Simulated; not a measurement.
**ZrCu (Pm-3m): following an unstable mode**

Which phase does ZrCu (Pm-3m) fall into along its unstable mode, and how much energy does it gain?

Method: DFT PBEsol, scalar-relativistic, plane waves, PAW; PAW set soft_1.

### Step 1. Starting point

Symmetry: Pm-3m, No. 221, cubic system. Conventional cell: a = 3.225 Å, b = 3.225 Å, c = 3.225 Å, α = 90.00°, β = 90.00°, γ = 90.00°. Zr has 8 Cu at 2.79 Å nearest. Nearest to Cu lie 8 Zr at 2.79 Å. Farther neighbours are not listed.

### Step 2. The dispersion

The cell comes from relaxations at this level that are not shown. Stability and thermal properties need the whole zone. Linear response on a 4×4×4 q mesh gives force constants as far as a supercell of that size would.

Input file input.yaml:

```yaml
crystal:
  lattice:
    - [3.2250666623, 0.0, 0.0]
    - [0.0, 3.2250666623, 0.0]
    - [0.0, 0.0, 3.2250666623]
  atoms:
    - { symbol: Zr, position: [0.5, 0.5, 0.5] }
    - { symbol: Cu, position: [0.0, 0.0, 0.0] }
kpoints:
  mp_grid: { grid: [16, 16, 16] }
hamiltonian:
  xc: pbesol
  pseudopotentials: { kind: paw, paw: { folder: soft_1 }, xc_functional: pbe }
scf:
  occupations: { method: methfessel_paxton, width: 0.2 }
output:
  eigenvalues: true
phonons:
  method: dfpt
  qmesh: [4, 4, 4]
  temperatures: { t_max: 1000, t_step: 50 }
  qpath:
    path:
      - [[0.0, 0.0, 0.0], [0.0, 0.5, 0.0], [0.5, 0.5, 0.0], [0.0, 0.0, 0.0], [0.5, 0.5, 0.5], [0.0, 0.5, 0.0]]
      - [[0.5, 0.5, 0.5], [0.5, 0.5, 0.0]]
    npoints: 10
```

Started as:

```
$ dft run input.yaml --threads 4 --pin off --max-ram 10240MiB --backend cpu --events-out ev --progress --plain --runs-dir out
```

Numbers of over 12 decimals in the logs are rounded to 6 here.

The program printed:

```text
Engine: dft, aarch64-unknown-linux-gnu
Pseudopotentials: kind: paw
Pseudopotential: Zr, paw, valence charge 12, recommended cutoff 420 eV (normal), soft_1/Zr.paw
Pseudopotential: Cu, paw, valence charge 19, recommended cutoff 420 eV (normal), soft_1/Cu.paw
Functional definition: PBEsol
  exchange = pbesol_x
  correlation = pbesol_c
Crystal: 2 atoms, lattice volume = 33.544 Å³
Basis set: ecut = 420 eV, 691 PW (Γ), exchange–correlation on 48×48×48 points (8 copies of the dense FFT grid, shifted against one another)
Bands: 20, of which v1, the nominal top of the filled ones, is band 16 counted from 1 (15 counted from 0)
Symmetry: 48 space group operations
k-points: 165 of 4096
Non-local potential: Zr, projectors of the file, l = 0: 3, l = 1: 2, l = 2: 2, l = 3: 1
Non-local potential: Cu, projectors of the file, l = 0: 3, l = 1: 2, l = 2: 3, l = 3: 1
PAW form: soft (Blöchl's): semilocal exchange-correlation on the pseudo side does not see the compensation charge
PAW frozen core: Zr, regenerated for the run's functional, and the local potential with it (the file was generated under x = pbe(κ = 0.804, μ = 0.219515), c = pbe(β = 0.066725))
PAW frozen core: Cu, regenerated for the run's functional, and the local potential with it (the file was generated under x = pbe(κ = 0.804, μ = 0.219515), c = pbe(β = 0.066725))
PAW one-centre angular grid: Zr, 590 points (default); XC on 64 Gauss nodes
PAW one-centre angular grid: Cu, 590 points (default); XC on 64 Gauss nodes
Initial density: superposition of atomic densities (chi_scale 0.1, normalization cell, long waves kept (reshape's long-wave potential 0.00 eV rms))
Initial wavefunctions: pseudopotential atomic-orbital guess
Functional: x = pbesol(κ = 0.804, μ = 0.123457), c = pbesol(β = 0.046)
SCF iter   1: F=—  HF=-10729.455052 eV  |F-HF|=—  |Δ(HF+E_count)|=         —  Δρ=9.41e-1  dr2=2.43e2  ethr=3.10e-3  ⟨swp⟩=4.2  Hψ=12242  notcnv=0
preconditioner: auto → none  [metal: Δε(μ)=0.003 eV  Ē_g=4.507 eV  σ=0.200 eV  W_gap=0.01  n_scr=6 (ndim 8)  ℏωp=24.8 eV  f_vac=0.000  D(μ)=7.49/eV (n_scr^D=146)  sad-step TF]
SCF iter   2: F=—  HF=-10721.249547 eV  |F-HF|=—  |Δ(HF+E_count)|=    8.21e0  S|Δr|=    0.00e0  Δρ=4.62e-1  dr2=6.39e1  ethr=3.10e-3  ⟨swp⟩=2.0  Hψ=7920  notcnv=0
SCF iter   3: F=—  HF=-10718.285585 eV  |F-HF|=—  |Δ(HF+E_count)|=    2.96e0  S|Δr|=    0.00e0  Δρ=1.54e-1  dr2=6.86e0  ethr=3.10e-3  ⟨swp⟩=2.1  Hψ=6333  notcnv=0
SCF iter   4: F=—  HF=-10717.855690 eV  |F-HF|=—  |Δ(HF+E_count)|=   4.30e-1  S|Δr|=    0.00e0  Δρ=7.00e-2  dr2=1.60e0  ethr=3.10e-3  ⟨swp⟩=1.9  Hψ=5035  notcnv=0
SCF iter   5: F=—  HF=-10717.665877 eV  |F-HF|=—  |Δ(HF+E_count)|=   1.90e-1  S|Δr|=    0.00e0  Δρ=1.54e-2  dr2=4.29e-2  ethr=3.10e-3  ⟨swp⟩=2.2  Hψ=4909  notcnv=0
SCF iter   6: F=—  HF=-10717.670944 eV  |F-HF|=—  |Δ(HF+E_count)|=   5.07e-3  S|Δr|=    0.00e0  Δρ=1.15e-2  dr2=4.41e-2  ethr=1.38e-4  ⟨swp⟩=1.6  Hψ=5256  notcnv=0
SCF iter   7: F=—  HF=-10717.664928 eV  |F-HF|=—  |Δ(HF+E_count)|=   6.02e-3  S|Δr|=    0.00e0  Δρ=1.97e-3  dr2=1.08e-3  ethr=1.38e-4  ⟨swp⟩=1.4  Hψ=3397  notcnv=0
SCF iter   8: F=—  HF=-10717.664839 eV  |F-HF|=—  |Δ(HF+E_count)|=   8.89e-5  S|Δr|=    0.00e0  Δρ=3.81e-4  dr2=3.65e-5  ethr=3.49e-6  ⟨swp⟩=2.2  Hψ=4267  notcnv=0
SCF iter   9: F=—  HF=-10717.664836 eV  |F-HF|=—  |Δ(HF+E_count)|=   3.36e-6  S|Δr|=    0.00e0  Δρ=9.35e-5  dr2=2.72e-6  ethr=1.18e-7  ⟨swp⟩=1.5  Hψ=3525  notcnv=0
SCF iter  10: F=—  HF=-10717.664836 eV  |F-HF|=—  |Δ(HF+E_count)|=   8.83e-8  S|Δr|=    0.00e0  Δρ=4.76e-5  dr2=6.57e-7  ethr=8.78e-9  ⟨swp⟩=1.5  Hψ=3464  notcnv=0
SCF iter  11: F=—  HF=-10717.664836 eV  |F-HF|=—  |Δ(HF+E_count)|=   8.21e-8  S|Δr|=    0.00e0  Δρ=1.75e-6  dr2=7.48e-10  ethr=2.12e-9  ⟨swp⟩=2.1  Hψ=4222  notcnv=0
SCF iter  12: F=-10717.664836 eV  HF=-10717.664836 eV  |F-HF|=1.82e-12  |Δ(HF+E_count)|=  6.18e-11  S|Δr|=    0.00e0  Δρ=2.02e-7  dr2=3.94e-12  ethr=1.00e-12  ⟨swp⟩=4.2  Hψ=16510  notcnv=0
SCF 1 converged in 12 iterations: F = -10717.664836 eV  dr2 = 3.94e-12
  greatest PAW one-centre occupation: 1.000 electrons in one spin orbital (limit 2), on the Cu atom at site 1 (counted from 0), in its partial waves of l = 0
phonons: the bands overlap, so this run is a metal and interpolates without the dipole-dipole term. If the crystal is really an insulator or semiconductor, its LO-TO splitting is missing
NSCF: frozen V_eff on 165 k-points
NSCF: frozen V_eff on 405 k-points
DFPT response loops at q = (0, 0, 0) (fractional): preconditioner auto → Kerker (q_TF=auto, 2.693 Å⁻¹) (partly filled bands, converged f_vac=0.000); β = 1.00, the filter's whole step (`scf.mixing.beta` (0.50) is not read by the response loops under this deck's `scf.mixing.preconditioner`; to damp them name `kerker` or `kerker_dos`, under which they read `scf.mixing.beta`, and type it under 1.00, their step now; both keys bind the ground state too); Broyden in place of MSR1
NSCF: frozen V_eff on 2592 k-points
DFPT response loops at q = (0, 0, 0.25) (fractional): mixed as the last ones told, above
NSCF: frozen V_eff on 1458 k-points
DFPT response loops at q = (0, 0, -0.5) (fractional): mixed as the last ones told, above
NSCF: frozen V_eff on 4608 k-points
DFPT response loops at q = (0, 0.25, 0.25) (fractional): mixed as the last ones told, above
NSCF: frozen V_eff on 2592 k-points
DFPT response loops at q = (0, 0.25, -0.5) (fractional): mixed as the last ones told, above
NSCF: frozen V_eff on 1458 k-points
DFPT response loops at q = (0, -0.5, -0.5) (fractional): mixed as the last ones told, above
NSCF: frozen V_eff on 4352 k-points
DFPT response loops at q = (0.25, 0.25, 0.25) (fractional): mixed as the last ones told, above
NSCF: frozen V_eff on 4608 k-points
DFPT response loops at q = (0.25, 0.25, -0.5) (fractional): mixed as the last ones told, above
NSCF: frozen V_eff on 2592 k-points
DFPT response loops at q = (0.25, -0.5, -0.5) (fractional): mixed as the last ones told, above
NSCF: frozen V_eff on 810 k-points
DFPT response loops at q = (-0.5, -0.5, -0.5) (fractional): mixed as the last ones told, above
SCF converged after 12 iterations
Stability not checked: this state was not tested for a lower state beside it, because cold or Methfessel-Paxton smearing, or corrected tetrahedra, fill the levels in a way that the test cannot read (fill_not_monotonic; see scf.lower_state_search)
Free energy (F): -10717.664836 eV
Harris-Foulkes:  -10717.664836 eV  (|F-HF|=1.82e-12)
Internal energy: -10717.657739 eV  (E = F + TS)
E sigma→0 (E₀):  -10717.663062 eV
Entropy (-TS):   -0.007097 eV (-3.549 meV/atom)
Fermi energy:    15.437585 eV
--- Per-component energies (eV) ---
  E_band       = -469.980379
  E_kinetic    = 580.709891
  E_local      = -5765.898286  (includes V_loc(G=0)·N_el)
  E_nonlocal   = 964.303185
  E_hartree    = 2428.606819
  E_xc         = -223.151149
  E_vxc        = -272.475721  (∫ρ·V_xc dr)
  E_paw        = -4687.486826  (= ΣΔE_a)
  E_vpaw       = -833.834071  (= ΣTr[D̂ρ^β])
  E_aug_tail   = 0.000920  (compensation charges beyond the density's cutoff)
  E_ewald      = -4015.114217
  E_core_change = 0.371924  (= ΣΔE_core)
  E_smearing   = -0.007097  (= −TS)
  E_closure    = 0.000000  (closes the sum)
  Σ components = -10717.664836   (vs F -10717.664836, Δ=0.00e0)
--- Band table (eV; the first three rows and the last of 165) ---
  k-point 0: bands = [... 12 lower, 12.3496, 12.3496, 15.3528, 15.3528, 19.5600, 19.5600, 19.5600, 22.4322]
  k-point 1: bands = [... 12 lower, 12.3470, 12.3549, 15.3359, 15.3715, 19.3100, 19.3100, 19.5549, 22.1729]
  k-point 2: bands = [... 12 lower, 12.3402, 12.3700, 15.2859, 15.4087, 18.7633, 18.7633, 19.5403, 21.5635]
  k-point 164: bands = [... 12 lower, 12.8185, 12.9126, 12.9126, 12.9126, 18.0806, 21.0036, 21.0036, 22.7431]
--- Phonons (Γ-DFPT): 2 representative perturbations + reference (Σ response iterations 7) ---
  ASR residual: 9.765e-5 → 0.000e0 eV/Å²; symmetrization residual: 3.199e-6 eV/Å²
  ASR residual per site (eV/Å²): 8.71e-5 9.76e-5
  Γ frequencies (cm⁻¹): 0.00 0.00 0.00 159.19 159.19 159.19
--- Phonons (arbitrary-q DFPT): 10 irreducible q on the 4×4×4 mesh ---
  q = [0.0000, 0.0000, 0.0000] (star 1, of the zone-centre solve; hermiticity 1.83e-6, symmetrization 7.44e-13): -0.00 -0.00 0.00 159.19 159.19 159.19
  q = [0.0000, 0.0000, 0.2500] (star 6, 4 solved perturbations in 4032 linear systems a pass and spin channel, the states on 1296 of 4096 k-point pairs; hermiticity 1.47e-6, symmetrization 2.12e-13): 60.52 60.52 92.40 151.67 151.67 157.31
  q = [0.0000, 0.0000, -0.5000] (star 3, 4 solved perturbations in 2268 linear systems a pass and spin channel, the states on 729 of 4096 k-point pairs; hermiticity 4.55e-14, symmetrization 7.72e-13): 93.15 118.67 118.67 123.73 123.73 196.88
  q = [0.0000, 0.2500, 0.2500] (star 12, 4 solved perturbations in 7056 linear systems a pass and spin channel, the states on 2304 of 4096 k-point pairs; hermiticity 1.28e-6, symmetrization 8.62e-14): -23.00 74.77 106.67 140.54 154.96 176.79
  q = [0.0000, 0.2500, -0.5000] (star 12, 6 solved perturbations on 1296 of 4096 k-point pairs; hermiticity 1.02e-7, symmetrization 8.90e-14): -51.76 84.45 105.65 122.05 176.26 203.02
  q = [0.0000, -0.5000, -0.5000] (star 3, 4 solved perturbations in 2268 linear systems a pass and spin channel, the states on 729 of 4096 k-point pairs; hermiticity 3.39e-7, symmetrization 3.43e-14): -60.19 -60.19 99.08 113.86 197.71 197.71
  q = [0.2500, 0.2500, 0.2500] (star 8, 2 solved perturbations on 2176 of 4096 k-point pairs; hermiticity 4.90e-7, symmetrization 3.44e-13): 65.94 69.69 69.69 169.55 169.55 169.71
  q = [0.2500, 0.2500, -0.5000] (star 12, 4 solved perturbations in 7056 linear systems a pass and spin channel, the states on 2304 of 4096 k-point pairs; hermiticity 2.06e-7, symmetrization 8.98e-14): -50.82 88.29 116.71 154.37 173.35 201.09
  q = [0.2500, -0.5000, -0.5000] (star 6, 4 solved perturbations in 4032 linear systems a pass and spin channel, the states on 1296 of 4096 k-point pairs; hermiticity 2.12e-7, symmetrization 2.44e-13): 57.29 57.29 117.67 142.33 201.65 201.65
  q = [-0.5000, -0.5000, -0.5000] (star 1, 2 solved perturbations on 405 of 4096 k-point pairs; hermiticity 5.03e-14, symmetrization 1.15e-12): 102.44 102.44 102.44 202.92 202.92 202.92
  sum rule: each row above includes the acoustic sum rule's correction from the zone centre's row sums; it moved no ω² by more than (0.65 cm⁻¹)²
  mesh force constants: q→R imaginary residual 2.21e-18; ASR residual 9.765e-5 → 0.000e0 eV/Å²; symmetrization residual 3.109e-15 eV/Å²
  interpolated dispersion: 62 rows × 6 modes
  density of states and harmonic sums: on the 20×20×20 q-mesh, interpolated from the force constants of a 4×4×4 supercell (no non-analytic term)
  largest difference from the sums on the solved wave vectors: F 6.00e-2 eV, S 7.10e-5 and C_V 1.39e-5 eV/K
  zero-point energy: 0.043169 eV/cell   skipped modes (ω ≤ 0): 159, of them read as no rigid motion or as one in doubt: 156 (5.753e-1 modes/cell left out, lowest -61.82 cm⁻¹)   left out of the sums: 9.59e-2 of the cell's modes: C_V's classical limit lies that fraction below 3 k_B per atom; for a crystal, a wire or a layer, F and S can be off by more, and a phonons.interpolated_qmesh denser along its periods is the remedy for the sampling
```

Run time: 11 min. Hardware: 4 threads of Arm Neoverse V1, shared host; peak memory 3.8 GiB.

Reading the cycles: dr2 is the Hartree energy of the density residual (eV), the measure of convergence; HF is the Harris–Foulkes estimate of the energy, which meets the free energy F at convergence.

Numbers from this step:

* volume per atom: 16.77 Å³
* gap on the k-mesh: 0 eV
* sum-rule residual before enforcement: 9.76e-5 eV/Å²
* lowest frequency on the path: -61.82 cm⁻¹
* point group: m-3m
* highest frequency on the path or at a solved wavevector: 203.0 cm⁻¹
* highest optical mode at the zone centre (no LO-TO term): 159.2 cm⁻¹
* lowest optical zone-centre mode: 159.2 cm⁻¹
* lowest mode on the q mesh (acoustic modes at Γ apart): -60.19 cm⁻¹

Frequencies (cm⁻¹) solved at each irreducible wavevector; negative means imaginary. Frequencies by wavevector, by row:

```tsv
q in reciprocal lattice units	star	mode 1	mode 2	mode 3	mode 4	mode 5	mode 6
0 0 0	1	0	0	0	159.2	159.2	159.2
0 0 0.25	6	60.5	60.5	92.4	151.7	151.7	157.3
0 0 -0.5	3	93.2	118.7	118.7	123.7	123.7	196.9
0 0.25 0.25	12	-23	74.8	106.7	140.5	155	176.8
0 0.25 -0.5	12	-51.8	84.5	105.7	122	176.3	203
0 -0.5 -0.5	3	-60.2	-60.2	99.1	113.9	197.7	197.7
0.25 0.25 0.25	8	65.9	69.7	69.7	169.6	169.6	169.7
0.25 0.25 -0.5	12	-50.8	88.3	116.7	154.4	173.3	201.1
0.25 -0.5 -0.5	6	57.3	57.3	117.7	142.3	201.7	201.7
-0.5 -0.5 -0.5	1	102.4	102.4	102.4	202.9	202.9	202.9
```

Interpolated from a 4×4×4 q mesh. Phonon branches along the path, in cm⁻¹:

```tsv
point	branch 1	branch 2	branch 3	branch 4	branch 5	branch 6
Γ	0	0	0	159	159	159
halfway	60	60	92	152	152	157
X	93	119	119	124	124	197
halfway	-52	84	106	122	176	203
M	-60	-60	99	114	198	198
halfway	-23	75	107	140	155	177
Γ	0	0	0	159	159	159
halfway	66	70	70	170	170	170
R	102	102	102	203	203	203
halfway	-51	88	117	154	173	201
X	93	119	119	124	124	197
jump to R	102	102	102	203	203	203
halfway	57	57	118	142	202	202
M	-60	-60	99	114	198	198
```

The phonon branches as a text plot (rows in cm⁻¹):

```
    197 |      ***********                  *********************
    186 |           **    ***            ****    **
    175 |     *            ***           **       ***      *
    164 |*   *     *          ***********          * **     *
    153 |*****    *          * *** *   *            *  *
    142 |     *              ***    *                *       *
    131 |      * *         ** *                       * *
    120 |       ******* ***   *      **             ******  ****
    109 |      *  **   *     *                   ***  **   *  ***
     98 |    ****  ********    *       *   *******   *   **     *
     87 |   * *            **       *    **      ****      *
     76 |    *   *           *              *               *
     65 |   *       *         * *       *  *      *     *
     54 |  *              *            * **                  *
     43 | *                    *   *
     32 |  *         *          **   **
     21 |**       *              *  *              *   *
     10 |*                         *
     -1 |                         *
    -12 |                       **
    -23 |                *   ***                              *
    -34 |          *  *    **
    -45 |                **                                    *
    -56 |           *****                           ***         *
         Γ      X      M          Γ            R        X|R     M
```

Symmetry leaves 10 wavevectors to solve. The lowest mode among them, the acoustic zeros apart, lies at q = (0, -0.5, -0.5) and is imaginary, 60.2i cm⁻¹, so the energy falls along it.

### Step 3. The mode frozen in, largest atomic shift 0 Å

The mode followed lies at q = (0, -0.5, -0.5) with frequency 60.2i cm⁻¹ and is 2-fold degenerate, the softest among the wavevectors solved. At small amplitude the distorted cell has space group no. 51 by a symmetry search on the positions. The undistorted cell that holds it gives the zero of energy on the same k mesh.

System of this step: ZrCu. Symmetry: Pm-3m, No. 221, cubic system. Conventional cell: a = 3.225 Å, b = 3.225 Å, c = 3.225 Å, α = 90.00°, β = 90.00°, γ = 90.00°. Nearest to Zr lie 8 Cu at 2.79 Å. Nearest to Cu lie 8 Zr at 2.79 Å. Farther neighbours are not listed.

input.yaml, the sections that differ from step 2:

```yaml
crystal:
  lattice:
    - [-3.2250666623, 0.0, 0.0]
    - [0.0, -3.2250666623, -3.2250666623]
    - [0.0, -3.2250666623, 3.2250666623]
  atoms:
    - { symbol: Zr, position: [0.5, 0.0, 0.5] }
    - { symbol: Zr, position: [0.5, 0.5, 0.0] }
    - { symbol: Cu, position: [0.0, 0.5, 0.5] }
    - { symbol: Cu, position: [0.0, 0.0, 0.0] }
kpoints:
  mp_grid: { grid: [14, 10, 10] }
output:
  forces: true
  stress: true
  eigenvalues: true
# hamiltonian, scf: as in step 2
# phonons: removed
```

The program printed:

```text
[...]
Crystal: 4 atoms, lattice volume = 67.088 Å³
Basis set: ecut = 420 eV, 1347 PW (Γ), exchange–correlation on 48×64×64 points (8 copies of the dense FFT grid, shifted against one another)
Bands: 38, of which v1, the nominal top of the filled ones, is band 31 counted from 1 (30 counted from 0)
Symmetry: 32 space group operations
[...]
k-points: 168 of 1400
[...]
k-point 0: bands = [... 27 lower, 13.3298, 15.3530, 15.3531, 15.9550, 16.0895, 16.0895, 18.3246, 18.3246, ... 3 higher]
  k-point 1: bands = [... 27 lower, 13.2823, 15.3437, 15.3669, 15.4557, 16.0758, 16.4217, 18.2419, 18.3456, ... 3 higher]
  k-point 2: bands = [... 27 lower, 13.1062, 14.9337, 15.3208, 15.4093, 16.0302, 16.5568, 18.0346, 18.4086, ... 3 higher]
  k-point 167: bands = [... 27 lower, 13.3301, 15.9538, 15.9538, 16.0872, 16.0872, 16.0900, 16.0900, 18.3238, ... 3 higher]
[key lines of the parts left out:]
SCF converged after 11 iterations
Free energy (F): -21435.331923 eV
Fermi energy:    15.437514 eV
P = ⅓ Tr σ = -0.0209 GPa (-0.209 kbar)
```

Wall time 6.9 s (4 threads); peak memory 0.64 GiB.

This step gave:

* pressure: -0.02090 GPa
* energy from the undistorted cell: 0 meV/atom

The run ends at a pressure of -0.02 GPa.

### Step 4. The mode frozen in, largest atomic shift 0.22 Å

The atoms are moved along the unstable eigenvector, the largest shift by 0.22 Å, with the cell fixed.

input.yaml, the sections that differ from step 3:

```yaml
crystal:
  lattice:
    - [-3.2250666623, 0.0, 0.0]
    - [0.0, -3.2250666623, -3.2250666623]
    - [0.0, -3.2250666623, 3.2250666623]
  atoms:
    - { symbol: Zr, position: [0.5, 0.0174141304, 0.5] }
    - { symbol: Zr, position: [0.5, 0.4825858696, 0.0] }
    - { symbol: Cu, position: [0.0, 0.5482357446, 0.5] }
    - { symbol: Cu, position: [0.0, -0.0482357446, 0.0] }
# kpoints, hamiltonian, scf, output: as in step 3
```

The program printed:

```text
[...]
Crystal: 4 atoms, lattice volume = 67.088 Å³
Basis set: ecut = 420 eV, 1347 PW (Γ), exchange–correlation on 48×64×64 points (8 copies of the dense FFT grid, shifted against one another)
Bands: 38, of which v1, the nominal top of the filled ones, is band 31 counted from 1 (30 counted from 0)
Symmetry: 8 space group operations
[...]
k-points: 288 of 1400
[...]
k-point 0: bands = [... 27 lower, 13.2945, 15.1501, 15.3060, 15.8880, 16.1090, 16.1467, 18.2473, 18.2588, ... 3 higher]
  k-point 1: bands = [... 27 lower, 13.2616, 15.0707, 15.3028, 15.5511, 16.1043, 16.4170, 18.1745, 18.2822, ... 3 higher]
  k-point 2: bands = [... 27 lower, 13.1244, 14.7247, 15.2924, 15.4457, 16.0848, 16.5513, 17.9943, 18.3500, ... 3 higher]
  k-point 287: bands = [... 27 lower, 13.2522, 15.6408, 15.6408, 16.0161, 16.0161, 16.3604, 16.3604, 18.2598, ... 3 higher]
[key lines of the parts left out:]
SCF converged after 11 iterations
Free energy (F): -21435.350466 eV
Fermi energy:    15.417691 eV
P = ⅓ Tr σ = -0.1229 GPa (-1.229 kbar)
```

The job ended after 13 s (4 threads; peak memory 0.8 GiB; 49 s of CPU time).

Numbers from this step:

| Property | Result |
| --- | --- |
| pressure | -0.1229 GPa |
| energy from the undistorted cell | -5.108 meV/atom |

The energy, extrapolated to zero smearing, is -5.11 meV/atom against the undistorted cell.

The run ends at a pressure of -0.12 GPa, with forces up to 0.060 eV/Å.

### Step 5. Energy along the mode, all amplitudes (two of the runs are shown above)

An imaginary frequency means negative curvature, so the energy should fall and then rise again as anharmonic terms take over.

This step gave:

```
depth at the lowest point sampled  : 5.108 meV/atom
largest atomic shift at that point : 0.22 Å
```

The energy from the parent by largest atomic shift:

```tsv
largest atomic shift (Å)	energy from the parent (meV/atom)
0.000	0
0.040	-0.417
0.080	-1.56
0.140	-3.88
0.220	-5.11
0.320	4.46
```

Displacement at unit largest shift by atom:

```tsv
atom	x (Å)	y (Å)	z (Å)	size
Zr1	0.000	-0.255	-0.255	0.361
Zr2	0.000	0.255	0.255	0.361
Cu3	0.000	-0.707	-0.707	1.000
Cu4	0.000	0.707	0.707	1.000
```

The lowest of the steps tried is at 0.22 Å, 5.11 meV/atom below the parent; the bottom of the well need not coincide with a step.

(Continued in part 2 of 2.)

[Logs are printed without paths, hosts, clocks, repeated set-up lines and the standing remarks that a program may print on its own settings, such as how far it seeks lower states.]

[Hosts, paths, dates, database ids (printed as entryN), source tags and the programs' standing remarks are cut or masked in the printed files.]
